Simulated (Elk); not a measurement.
## Electronic structure of magnetic NdSb

Aim: the bands and densities of states of NdSb in the lowest state of several starts.

Calculated with Elk 11.2.3 (patched build); PBE; all-electron APW+lo, Dirac cores, scalar-relativistic bands.

## (1) Set-up

Symmetry: Fm-3m, No. 225, cubic system. Conventional cell: a = 6.338 Å, b = 6.338 Å, c = 6.338 Å, α = 90.00°, β = 90.00°, γ = 90.00°. Nd has 6 Sb at 3.17 Å nearest. Sb has 6 Nd at 3.17 Å nearest. Farther neighbours are not listed.

Structure file:

```cif
data_structure
_symmetry_space_group_name_H-M 'P 1'
_symmetry_Int_Tables_number 1
_cell_length_a 4.4816
_cell_length_b 4.4816
_cell_length_c 8.9633
_cell_angle_alpha 60.000
_cell_angle_beta 60.000
_cell_angle_gamma 60.000
_cell_volume 127.30
loop_
_atom_site_label
_atom_site_type_symbol
_atom_site_fract_x
_atom_site_fract_y
_atom_site_fract_z
_atom_site_occupancy
Nd1 Nd 0.00000 0.00000 0.00000 1
Nd2 Nd 0.00000 0.00000 0.50000 1
Sb3 Sb 0.50000 0.50000 0.25000 1
Sb4 Sb 0.50000 0.50000 0.75000 1
```

## (2) The magnetic state

Bands and densities of states are read from a converged potential, so the magnetic state comes first.

This is the lowest of the starts that converged (antiferro q=(0,0,1/2) +-). Its cell is doubled, so bands are folded, the special points are those of the doubled cell and densities of states count per doubled cell.

Moments are seeded by fields in the spheres (the last three columns under atoms), set against the wanted direction and reduced each loop.

Input file elk.in:

```
tasks
  0

xctype
  20

reducebf
  0.6

epsengy
  1e-05

maxscl
  100

rgkmax
  7.0

nempty
  12

swidth
  0.003

lmaxi
  3

spinpol
  .true.

sppath
  './'

avec
  0.00000000000 5.98854208894 5.98854208894
  5.98854208894 0.00000000000 5.98854208894
  11.97708417788 11.97708417788 0.00000000000

atoms
  2
  'Nd.in'
  2
  0.0000000000 0.0000000000 0.0000000000   0.000000 0.000000 -0.300000
  0.0000000000 0.0000000000 0.5000000000   0.000000 0.000000 0.300000
  'Sb.in'
  2
  0.5000000000 0.5000000000 0.2500000000   0.000000 0.000000 0.000000
  0.5000000000 0.5000000000 0.7500000000   0.000000 0.000000 0.000000

ngridk
  8 8 4
```

Launch:

```sh
$ OMP_NUM_THREADS=2 elk
```

Numbers of over 12 decimals in the logs are rounded to 6 here.

Output:

```text
Warning(gndstate): core states of species 2 leak from the muffin-tin :   0.7988072495E-03

--- INFO.OUT ---
┌─────────────────────────┐
│ Elk code version 11.2.3 │
└─────────────────────────┘

All units are atomic (Hartree, Bohr, etc.)

┌─────────────────────────────────────────────────┐
│ Ground-state run starting from atomic densities │
└─────────────────────────────────────────────────┘

Lattice vectors :
   0.000000000       5.988542089       5.988542089
   5.988542089       0.000000000       5.988542089
   11.97708418       11.97708418       0.000000000

Species : 1 (Nd)
 parameters loaded from : Nd.in
 name : neodymium
 nuclear charge    :   -60.00000000
 electronic charge :    60.00000000
 atomic mass :    262933.4353
 muffin-tin radius :    2.800000000
 number of radial points in muffin-tin :   1393
 inner part over the whole radius :   0.9967951308E-02
 number on inner part of muffin-tin    :    997
 approximate nuclear radius :   0.9389784168E-04
 number of mesh points to nuclear radius :    508
 atomic positions (lattice), magnetic fields (Cartesian) :
  1 :   0.00000000  0.00000000  0.00000000    0.00000000  0.00000000 -0.30000000
  2 :   0.00000000  0.00000000  0.50000000    0.00000000  0.00000000  0.30000000

Species : 2 (Sb)
 parameters loaded from : Sb.in
 name : antimony
 nuclear charge    :   -51.00000000
 electronic charge :    51.00000000
 atomic mass :    221954.9021
 muffin-tin radius :    2.600000000
 number of radial points in muffin-tin :   1193
 inner part over the whole radius :   0.9886087340E-02
 number on inner part of muffin-tin    :    850
 approximate nuclear radius :   0.8886795689E-04
 number of mesh points to nuclear radius :    429
 atomic positions (lattice), magnetic fields (Cartesian) :
  1 :   0.50000000  0.50000000  0.25000000    0.00000000  0.00000000  0.00000000
  2 :   0.50000000  0.50000000 -0.25000000    0.00000000  0.00000000  0.00000000

Total number of atoms per unit cell :    4
Total muffin-tin volume :    331.1489984
 ratio of muffin-tin to unit cell volume :   0.3854784782

Spin treatment :
 spin-polarised
 global magnetic field (Cartesian) :    0.000000000       0.000000000       0.000000000
 collinear magnetisation in z-direction

Number of Bravais lattice symmetries :   12
Number of crystal symmetries         :   24
Crystal has inversion symmetry
Real symmetric eigensolver will be used

k-point grid :      8     8     4
k-point offset :    0.000000000       0.000000000       0.000000000
k-point set is reduced with full crystal symmetry group
Total number of k-points :       35

Muffin-tin radius times maximum |G+k| :    7.000000000
 using average radius
Maximum |G+k| for APW functions       :    2.592592593
Maximum (1/2)|G+k|²                   :    3.360768176
Maximum |G| for potential and density :    12.00000000
Constant for pseudocharge density :    8
 order of it for each species :   15  15
 order of it for pair densities of each species (exact exchange by exxq0 0: 15) :   10   9
Radial integration step length :    1

G-vector grid sizes :     35    35    70
Number of G-vectors :    25055

Maximum angular momentum used for
 APW functions            :    8
 outer part of muffin-tin :    6
 inner part of muffin-tin :    3

Number of empty states         :     48
Total number of valence states :    156
Total number of core states    :    164

Third-order local-orbitals added for an l without core states : T
Total number of local-orbitals :     98

Exchange-correlation functional :     20     0     0
 Perdew-Burke-Ernzerhof, Phys. Rev. Lett. 77, 3865 (1996)
 gradient requirement :    1
 generalised gradient approximation (GGA)

Smearing type :    3
 Fermi-Dirac
Smearing width :   0.3000000000E-02
Effective electronic temperature (K) :    947.3250744

Mixing type :    3
 Broyden mixing, J. Phys. A: Math. Gen. 17, L317 (1984)

Kohn-Sham potential initialised from atomic data

┌──────────────────────────────┐
│ Self-consistent loop started │
└──────────────────────────────┘

┌─────────────────┐
│ Loop number : 1 │
└─────────────────┘

Energies :
 Fermi                       :     0.226387
 sum of occupied eigenvalues :     -19740.264378663
 electron kinetic            :      34376.784688482
 core electron kinetic       :      33938.930841763
 Coulomb                     :     -65818.535386855
 Coulomb potential           :     -53286.888505797
 nuclear-nuclear             :     -2930.5876499642
 electron-nuclear            :     -72543.971457964
 Hartree                     :      9656.0237210739
 Madelung                    :     -39175.091133956
 xc potential                :     -830.04531906519
 xc effective B-field        :    -0.25365100142026E-01
 external B-field            :      0.000000
 exchange                    :     -769.73356353034
 correlation                 :     -12.189887576340
 electron entropic           :    -0.83095661817046E-02
 total energy                :     -32223.682459046
 (external B-field energy excluded from total)

Density of states at Fermi energy :    260.6401904
 (states/Hartree/unit cell)

Estimated indirect band gap :   0.1793201606E-02
 from k-point 33 to k-point 17
Estimated direct band gap   :   0.2709967988E-02
 at k-point 17

Charges :
 core                        :    164.0000000
 valence                     :    58.00000000
 interstitial                :    10.82233396
 muffin-tins (core leakage)
  species : 1 (Nd)
   atom 1                    :    55.86361673     (  0.7170725194E-04)
   atom 2                    :    55.86361673     (  0.7170725194E-04)
  species : 2 (Sb)
   atom 1                    :    49.72521629     (  0.8155684547E-03)
   atom 2                    :    49.72521629     (  0.8155684547E-03)
 total in muffin-tins        :    211.1776660
 total calculated charge     :    221.9982536
 total charge                :    222.0000000
 error                       :   0.1746379691E-02

Moments :
 interstitial                :   0.4478900081E-16
 muffin-tins
  species : 1 (Nd)
   atom 1                    :    1.041770619
   atom 2                    :   -1.041770619
  species : 2 (Sb)
   atom 1                    :   0.3750607577E-21
   atom 2                    :   0.3750607577E-21
 total in muffin-tins        :   0.7501215153E-21
 total moment                :   0.4478975093E-16

[... earlier loops left out ...]

┌──────────────────┐
│ Loop number : 27 │
└──────────────────┘

Energies :
 Fermi                       :     0.224623
 sum of occupied eigenvalues :     -19735.144323247
 electron kinetic            :      34454.204872416
 core electron kinetic       :      33942.462630778
 Coulomb                     :     -65893.759585831
 Coulomb potential           :     -53160.338682992
 nuclear-nuclear             :     -2930.5876499642
 electron-nuclear            :     -72821.780720261
 Hartree                     :      9858.6087843937
 Madelung                    :     -39313.590244335
 xc potential                :     -1028.6960839343
 xc effective B-field        :    -0.314429
 external B-field            :      0.000000
 exchange                    :     -775.76653018160
 correlation                 :     -12.230009941890
 electron entropic           :    -0.81222530418574E-02
 total energy                :     -32227.559375791
 (external B-field energy excluded from total)

Density of states at Fermi energy :    259.8951357
 (states/Hartree/unit cell)

Estimated indirect band gap :   0.6578047765E-03
 from k-point 28 to k-point 5
Estimated direct band gap   :   0.3116612711E-02
 at k-point 35

Charges :
 core                        :    164.0000000
 valence                     :    58.00000000
 interstitial                :    7.983888722
 muffin-tins (core leakage)
  species : 1 (Nd)
   atom 1                    :    57.82765103     (  0.5713762530E-04)
   atom 2                    :    57.82765103     (  0.5713762530E-04)
  species : 2 (Sb)
   atom 1                    :    49.18040461     (  0.7988072495E-03)
   atom 2                    :    49.18040461     (  0.7988072495E-03)
 total in muffin-tins        :    214.0161113
 total calculated charge     :    221.9982218
 total charge                :    222.0000000
 error                       :   0.1778189111E-02

Moments :
 interstitial                :  -0.1645258539E-16
 muffin-tins
  species : 1 (Nd)
   atom 1                    :    3.260503479
   atom 2                    :   -3.260503479
  species : 2 (Sb)
   atom 1                    :  -0.1744089300E-22
   atom 2                    :  -0.1744089300E-22
 total in muffin-tins        :   0.4440891750E-15
 total moment                :   0.4276365896E-15

┌──────────────────────────────┐
│ Self-consistent loop stopped │
└──────────────────────────────┘

Warning : core states of species 2 leak from the muffin-tin :   0.7988072495E-03

Wrote STATE.OUT
```

Run time: 8.9 min. Hardware: 2 threads of Arm Neoverse V2, shared host; peak memory 0.37 GiB.

Spin moment in the muffin-tin sphere by atom:

```
atom  spin moment in the muffin-tin sphere (μB)
 Nd1                                       3.26
 Nd2                                      -3.26
 Sb3                                       0.00
 Sb4                                       0.00
```

Read from the output:

```yaml
density_of_states_at_the_fermi_level: 9.551 states/eV/cell
moment_between_the_spheres: 0 μB
magnetization: 0 μB
final_state: antiferromagnetic
```

## (3) Bands and density of states

The potential is kept. Point names follow a standard table for this cell's lattice and can differ from other conventions. The density of states is interpolated from the levels on the mesh (so its value at the Fermi level can differ from the smeared one of the ground-state run), and the bands are solved anew along a path of special points.

elk.in: that of step 2 with these lines changed.

```diff
@@ -1,3 +1,7 @@
 tasks
-  0
+  10
+  20
+  15
+  33
+  73
 
@@ -42,4 +46,4 @@
   2
-  0.0000000000 0.0000000000 0.0000000000   0.000000 0.000000 -0.300000
-  0.0000000000 0.0000000000 0.5000000000   0.000000 0.000000 0.300000
+  0.0000000000 0.0000000000 0.0000000000   0.000000 0.000000 -0.000300
+  0.0000000000 0.0000000000 0.5000000000   0.000000 0.000000 0.000300
   'Sb.in'
@@ -51 +55,22 @@
   8 8 4
+
+wplot
+  300 60 1
+  -0.35000 0.25000
+
+plot1d
+  7 84
+  0.00000000 0.00000000 0.00000000
+  0.00000000 0.00000000 -0.50000000
+  0.31250000 0.62500000 0.12500000
+  0.31250000 0.68750000 0.50000000
+  0.50000000 0.50000000 0.50000000
+  0.00000000 0.00000000 0.00000000
+  0.34375000 0.68750000 0.68750000
+
+plot3d
+  0 0 0
+  1 0 0
+  0 1 0
+  0 0 1
+  23 23 45
```

Launch:

```sh
$ OMP_NUM_THREADS=2 elk
```

Output:

```text
┌─────────────────────────────────┐
│ Elk code version 11.2.3 started │
└─────────────────────────────────┘

Info(readinput): the functional depends on the density's gradient
 muffin-tin radial points multiplied by    2.00000
 (not where nrmtscf is given)

┌───────────────────┐
│ Current task : 10 │
└───────────────────┘

Info(writedos):
 Total density of states written to TDOS.OUT

 Partial density of states written to PDOS_Sss_Aaaaa.OUT
 for all species and atoms

 Spin-quantisation axis :    0.000000000       0.000000000       1.000000000

 Eigenvalues of a random matrix symmetrised with the site
 symmetries in the Yₗₘ basis written to ELMIREP.OUT for all
 species and atoms. Degenerate eigenvalues correspond to
 irreducible representations of each site symmetry group

 Interstitial density of states written to IDOS.OUT

 Fermi energy is at zero in plots

 DOS units are states/Hartree/unit cell

┌───────────────────┐
│ Current task : 20 │
└───────────────────┘

Info(bandstr):
 Band structure plot written to BAND.OUT

 Fermi energy is at zero in plot

 Vertex location lines written to BANDLINES.OUT

┌───────────────────┐
│ Current task : 15 │
└───────────────────┘

Info(writelsj):
 muffin-tin L, S and J expectation values written to LSJ.OUT

┌───────────────────┐
│ Current task : 33 │
└───────────────────┘

Info(rhoplot): 3D density plot written to RHO3D.OUT

┌───────────────────┐
│ Current task : 73 │
└───────────────────┘

Info(vecplot):
 3D magnetisation density written to MAG3D.OUT

┌──────────────────┐
│ Elk code stopped │
└──────────────────┘
```

Run time: 2.5 min. Hardware: 2 threads; peak memory 0.44 GiB; 4.7 min of CPU time.

Electronic bands along the path, in eV, zero at the Fermi level; # counts the bands kept:

```
          point  up #9  up #10  up #11  up #12  down #9  down #10  down #11  down #12
              Γ  -0.10   -0.04    0.09    0.23    -0.10     -0.04      0.09      0.23
0.44 of the way  -0.30   -0.10    0.01    0.21    -0.30     -0.10      0.01      0.21
              T  -0.31   -0.27   -0.15    0.17    -0.31     -0.27     -0.15      0.17
        halfway  -0.44   -0.30   -0.19    0.09    -0.44     -0.30     -0.19      0.09
             H2  -0.53   -0.35   -0.28    0.10    -0.53     -0.35     -0.28      0.10
0.57 of the way  -0.52   -0.37   -0.25    0.11    -0.52     -0.37     -0.25      0.11
             H0  -0.51   -0.39   -0.25    0.10    -0.51     -0.39     -0.25      0.10
0.55 of the way  -0.51   -0.36   -0.20    0.06    -0.51     -0.36     -0.20      0.06
              L  -0.50   -0.36   -0.04    0.06    -0.50     -0.36     -0.04      0.06
        halfway  -0.42   -0.30   -0.05    0.20    -0.42     -0.30     -0.05      0.20
              Γ  -0.10   -0.04    0.09    0.23    -0.10     -0.04      0.09      0.23
        halfway  -0.42   -0.31   -0.18    0.08    -0.42     -0.31     -0.18      0.08
             S0  -0.51   -0.35   -0.26    0.08    -0.51     -0.35     -0.26      0.08
```

The density of states has structure finer than the step of the table below, so its rows give means over 1 eV, whole bins alone (the curve runs from -9.52 to 6.75 eV). Peaks (eV: height): up = down -0.3: 8.12, 0.2: 8.94, 0.4: 8.73, 1.8: 12.0; Nd1 f up -0.3: 7.25, 0.2: 8.01, 0.4: 7.82; Nd1 f down 1.8: 10.4, 2.4: 5.11; Sb3 p up -2.6: 0.360, -2.1: 0.313, -1.4: 0.945; Sb3 p down -2.6: 0.361, -2.1: 0.313, -1.4: 0.945.

The density of states by energy, zero at the Fermi level; means over each step; values in states/eV/cell:

```
energy (eV)  up = down  Nd1 f up  Nd1 f down  Sb3 p up  Sb3 p down
         -9      0.196    1.2e-4      1.1e-4    2.1e-4      2.1e-4
         -8       1.80   0.00290     0.00241    9.0e-4      9.0e-4
         -7          0         0           0         0           0
         -6          0         0           0         0           0
         -5          0         0           0         0           0
         -4          0         0           0         0           0
         -3      0.822   0.00513     0.00202     0.115       0.115
         -2       1.29    0.0194     0.00516     0.196       0.196
         -1       4.14     0.818      0.0354     0.572       0.572
          0       6.19      5.41      0.0294    0.0831      0.0830
          1       1.43     0.515       0.355    0.0335      0.0335
          2       6.10    0.0427        4.89    0.0324      0.0324
          3       3.16    0.0312        1.33    0.0507      0.0507
          4       3.07    0.0222       0.113    0.0684      0.0684
          5       2.65    0.0200      0.0531    0.0907      0.0908
          6       1.24    0.0112      0.0202    0.0338      0.0337
```

## (4) Summary of results

```json
{
  "state": "antiferromagnetic",
  "largest moment": "3.26 μB"
}
```

What this shows: Right at the Fermi level (the table gives means over its steps) the density of states is 2.4 states/eV a cell for spin up and 2.4 for spin down. Within the window shown, the centres of the Nd1 f states of the two spins lie 2.1 eV apart, a rough measure of the splitting of the spins. The state is the lowest of the starts that converged. These are Kohn–Sham levels without spin–orbit coupling. Open f shells have many stationary orbital fillings, so the state need not be the lowest, and spin-only moments miss the orbital part. Without a U the functional spreads the 4f electrons too much, so the state and its energies are unreliable.

[Logs and program files are shortened in this print: banners, set-up blocks, solver, clock and traceback lines can be left out without a mark of their own.]

[Logs are printed without paths, hosts, clocks, repeated set-up lines and the standing remarks that a program may print on its own settings, such as how far it seeks lower states.]

[Hosts, paths, dates, database ids (printed as entryN), source tags and the programs' standing remarks are cut or masked in the printed files.]

[Where a cell is said to come from a database of computed structures, the database is the Materials Project.]
